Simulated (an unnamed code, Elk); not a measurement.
**Te2Mo (model structure) sheet: optical absorption**

A sheet has no bulk dielectric constant, so the results for Te2Mo (model structure) are given per area. The cell was made here by substitution or stacking, whether or not such a phase is known. The cell is first relaxed with the unnamed code.

Calculated with Elk 11.2.3 (patched build); DFT, PBE, all-electron APW+lo, Dirac cores, scalar-relativistic bands, independent-particle optical response without local fields.

Most raw output is cut from this account.

**1. The starting structure**

The cell holds 3 atoms: 2 Te and 1 Mo. Cell: a = 3.594 Å, b = 3.594 Å, c = 30.959 Å, α = 90.0°, β = 90.0°, γ = 120.0°. All Se replaced by Te in a single layer of MoSe2. Vacuum lies along c. The height across the vacuum is the one that the program set for its solve, not the one typed.

**2. Relaxation**

The structure was built or cut out here, so it is relaxed before any spectrum is computed.

This step: DFT, PBE, plane-wave PAW, default files, scalar-relativistic, relaxation (unnamed code).

File input.yaml:

```yaml
crystal:
  lattice:
    - [3.5941655863, -2.9e-09, 0.0]
    - [-1.7970827907, 3.1126387046, 0.0]
    - [0.0, 0.0, 19.30763106]
  atoms:
    - { symbol: Te, position: [0.3333333333, 0.6666666667, 0.59274755] }
    - { symbol: Te, position: [0.3333333333, 0.6666666667, 0.40734783] }
    - { symbol: Mo, position: [0.0, 0.0, 0.50004769] }
  periodic: [true, true, false]
kpoints:
  mp_grid: { grid: [7, 7, 1] }
scf:
  occupations: { method: fermi_dirac, width: 0.05 }
hamiltonian:
  xc: pbe
output:
  forces: true
  stress: true
relax:
  f_tol: 0.02
  max_steps: 50
  cell: {}
```

The run is started by

```
$ dft run input.yaml --threads 4 --pin off --max-ram 8192MiB --backend cpu --events-out ev --progress --plain --runs-dir out
```

The job ended after 7.2 s (4 threads of Arm Neoverse V2, shared host; peak memory 0.61 GiB; 26 s of CPU time).

With the open boundary the program solves in a cell lengthened to 31.0 Å along the normal; volumes below are of that cell.

Relaxation path:

```csv
step,energy less that of the first step (eV),largest force component (eV/Å),volume (Å³)
1,0.0000,0.0505,346.35
2,-0.0040,0.2303,336.80
3,-0.0087,0.0131,338.65
4,-0.0087,0.0003,338.82
5*,-0.0084,0.0003,338.82
```

Relaxation steps marked * repeat the geometry before them on a plane-wave basis chosen anew for their cell, so energy and pressure can jump there.

Forces are held to the 12 operations that the run works with; a distortion that breaks them can't arise in this run.

```csv
cell as run,before,after,change
a (Å),3.594,3.555,-1.1 %
b (Å),3.594,3.555,-1.1 %
```

The atoms that moved most (Å, along periodic axes as changes of fractional coordinates times the final cell, across vacuum about the mean position):

```csv
atom,dx,dy,dz,length
Te2,0.000,0.000,-0.018,0.018
Te1,0.000,0.000,0.018,0.018
```

The relaxed structure:

```xyz
3
Lattice="3.5548 0.0000 0.0000 -1.7774 3.0786 0.0000 0.0000 0.0000 30.9593" Properties=species:S:1:pos:R:3
Te    0.0000    2.0524   11.4627
Te    0.0000    2.0524    7.8468
Mo    0.0000    0.0000    9.6547
```

The relaxation ends with a largest force component of 3.4e-4 eV/Å.

**3. Ground state**

The self-consistent density comes first; it also tells whether there is a gap, which decides the occupations and the need for a Drude term.

This step: DFT, PBE, all-electron APW+lo, Dirac cores, scalar-relativistic bands, ground state (Elk 11.2.3 (patched build)).

The cell differs from the one that the last finished run ended in (c 30.959 → 19.308 Å).

File elk.in:

```
tasks
  0
  120

xctype
  20

nempty
  30

lorbcnd
  .true.

rgkmax
  7.0

swidth
  0.0018375

maxscl
  100

epsengy
  1e-05

sppath
  './'

avec
  6.717688604839 -0.000000005373 0.000000000000
  -3.358844297766 5.817688989191 0.000000000000
  0.000000000000 0.000000000000 36.486134818718

atoms
  2
  'Te.in'
  2
  0.333333333333 0.666666666667 0.593638916900   0.000 0.000 0.000
  0.333333333333 0.666666666667 0.406361083100   0.000 0.000 0.000
  'Mo.in'
  1
  0.000000000000 0.000000000000 0.500000000000   0.000 0.000 0.000

ngridk
  18 18 1
```

The run is started by

```
$ OMP_NUM_THREADS=4 elk
```

Numbers from this step:

- total energy: -17643 Ha
- Fermi energy: 0.01730 eV
- DOS at the Fermi level: 3.06e-5 states/eV/cell
- gap on the k-mesh: 1.078 eV
- direct gap on the mesh: 1.078 eV

There is a gap, 1.08 eV on this mesh (points off the mesh can give less), so no carriers' term is needed.

**4. Independent particles**

With the density converged, the vertical transitions are summed over the zone.

This step: DFT, PBE, all-electron APW+lo, Dirac cores, scalar-relativistic bands, independent-particle optical response without local fields (Elk 11.2.3 (patched build)).

elk.in, as its differences from that of step 3:

```diff
@@ -1,4 +1,7 @@
 tasks
-  0
-  120
+  121
+
+optcomp
+  1 1
+  3 3
 
@@ -17,9 +20,7 @@
 swidth
-  0.0018375
+  0.0073499
 
-maxscl
-  100
-
-epsengy
-  1e-05
+wplot
+  400 100 0
+  0.0 0.55124
```

The run is started by

```
$ OMP_NUM_THREADS=4 elk
```

Read-outs, printed or worked out from the files:

```
static polarisability along x : 10.88 Å
```

The absorbance of the free sheet, E ∥ x has structure finer than the step of the table below, so its rows give means over 0.5 eV, whole bins alone (the curve runs from 0 to 15.0 eV). Peaks (eV: height): 3.15: 18.9, 4.88: 18.6, 8.55: 17.2.

Sum at mesh points, not converged in k; values under the direct gap are tails of Lorentzian lines. The absorbance of the free sheet, E ∥ x by photon energy; means over each step:

photon energy (eV), absorbance of the free sheet, E ∥ x (%) and a bar:
```
      0.5        0.2 
      1.0        1.8 ###
      1.5        6.9 ###########
      2.0       10.7 #################
      2.5       13.2 ######################
      3.0       18.3 ##############################
      3.5       18.2 ##############################
      4.0       16.1 ##########################
      4.5       17.1 ############################
      5.0       16.8 ###########################
      5.5        9.9 ################
      6.0        7.8 #############
      6.5        7.5 ############
      7.0        7.5 ############
      7.5        9.5 ###############
      8.0       13.5 ######################
      8.5       16.7 ###########################
      9.0       14.3 #######################
      9.5       12.5 ####################
     10.0       10.3 #################
     10.5        8.6 ##############
     11.0        8.8 ##############
     11.5        7.1 ###########
     12.0        7.5 ############
     12.5        7.2 ############
     13.0        6.2 ##########
     13.5        5.6 #########
     14.0        5.0 ########
     14.5        4.6 #######
```

The Im polarisability per area, E ∥ x has structure finer than the step of the table below, so its rows give means over 0.5 eV, whole bins alone (the curve runs from 0 to 15.0 eV). Peaks (eV: height): 1.76: 11.2, 2.92: 12.3, 8.51: 3.88.

Sum at mesh points, not converged in k; values under the direct gap are tails of Lorentzian lines. Table of Im polarisability per area, E ∥ x by photon energy; means over each step:

photon energy (eV), Im polarisability per area, E ∥ x (Å) and a bar:
```
      0.5        0.6 
      1.0        2.8 ######
      1.5        7.7 ###################
      2.0        9.5 ########################
      2.5        9.6 ########################
      3.0       11.9 ##############################
      3.5       10.1 #########################
      4.0        7.6 ###################
      4.5        7.3 ##################
      5.0        6.5 ################
      5.5        3.2 #######
      6.0        2.2 ####
      6.5        2.0 ####
      7.0        1.8 ###
      7.5        2.2 ####
      8.0        3.1 #######
      8.5        3.7 ########
      9.0        2.9 ######
      9.5        2.4 #####
     10.0        1.8 ###
     10.5        1.4 ##
     11.0        1.4 ##
     11.5        1.0 #
     12.0        1.1 #
     12.5        1.0 #
     13.0        0.8 #
     13.5        0.7 
     14.0        0.6 
     14.5        0.5
```

**5. Outcome**

```
static polarisability along x : 10.9 Å
```

At this level (PBE, independent particles) the Te2Mo sheet has a static in-plane polarisability of 10.88 Å and absorbs 10.8 % of green light at normal incidence. On the mesh the gap is 1.08 eV and the least direct gap 1.08 eV. Excitons and phonon-assisted transitions are missing, and so are local fields; PBE gaps are as a rule too small, which pulls the onset down and the polarisability up. Spin-orbit coupling is left out although heavy atoms are present. In the base run the cell is 19.3 Å high, and the in-plane polarisability is (ε − 1) times that height over 4π; a run in another cell uses its own height. The sum runs over mesh points 0.11 Å⁻¹ apart with no interpolation, so peaks are partly noise of the mesh; over so small a direct gap single mesh points weigh heavily, so ε∞, n and their changes from run to run can be far off. Besides steps told in other documents, this task had 3 steps that ran out of time; those not told in a step above aren't shown.

[Machine, clock and banner lines and Python warnings are left out of the logs.]

[Logs are printed without paths, hosts, clocks, repeated set-up lines and the standing remarks that a program may print on its own settings, such as how far it seeks lower states.]

[Hosts, paths, dates, database ids (printed as entryN), source tags and the programs' standing remarks are cut or masked in the printed files.]
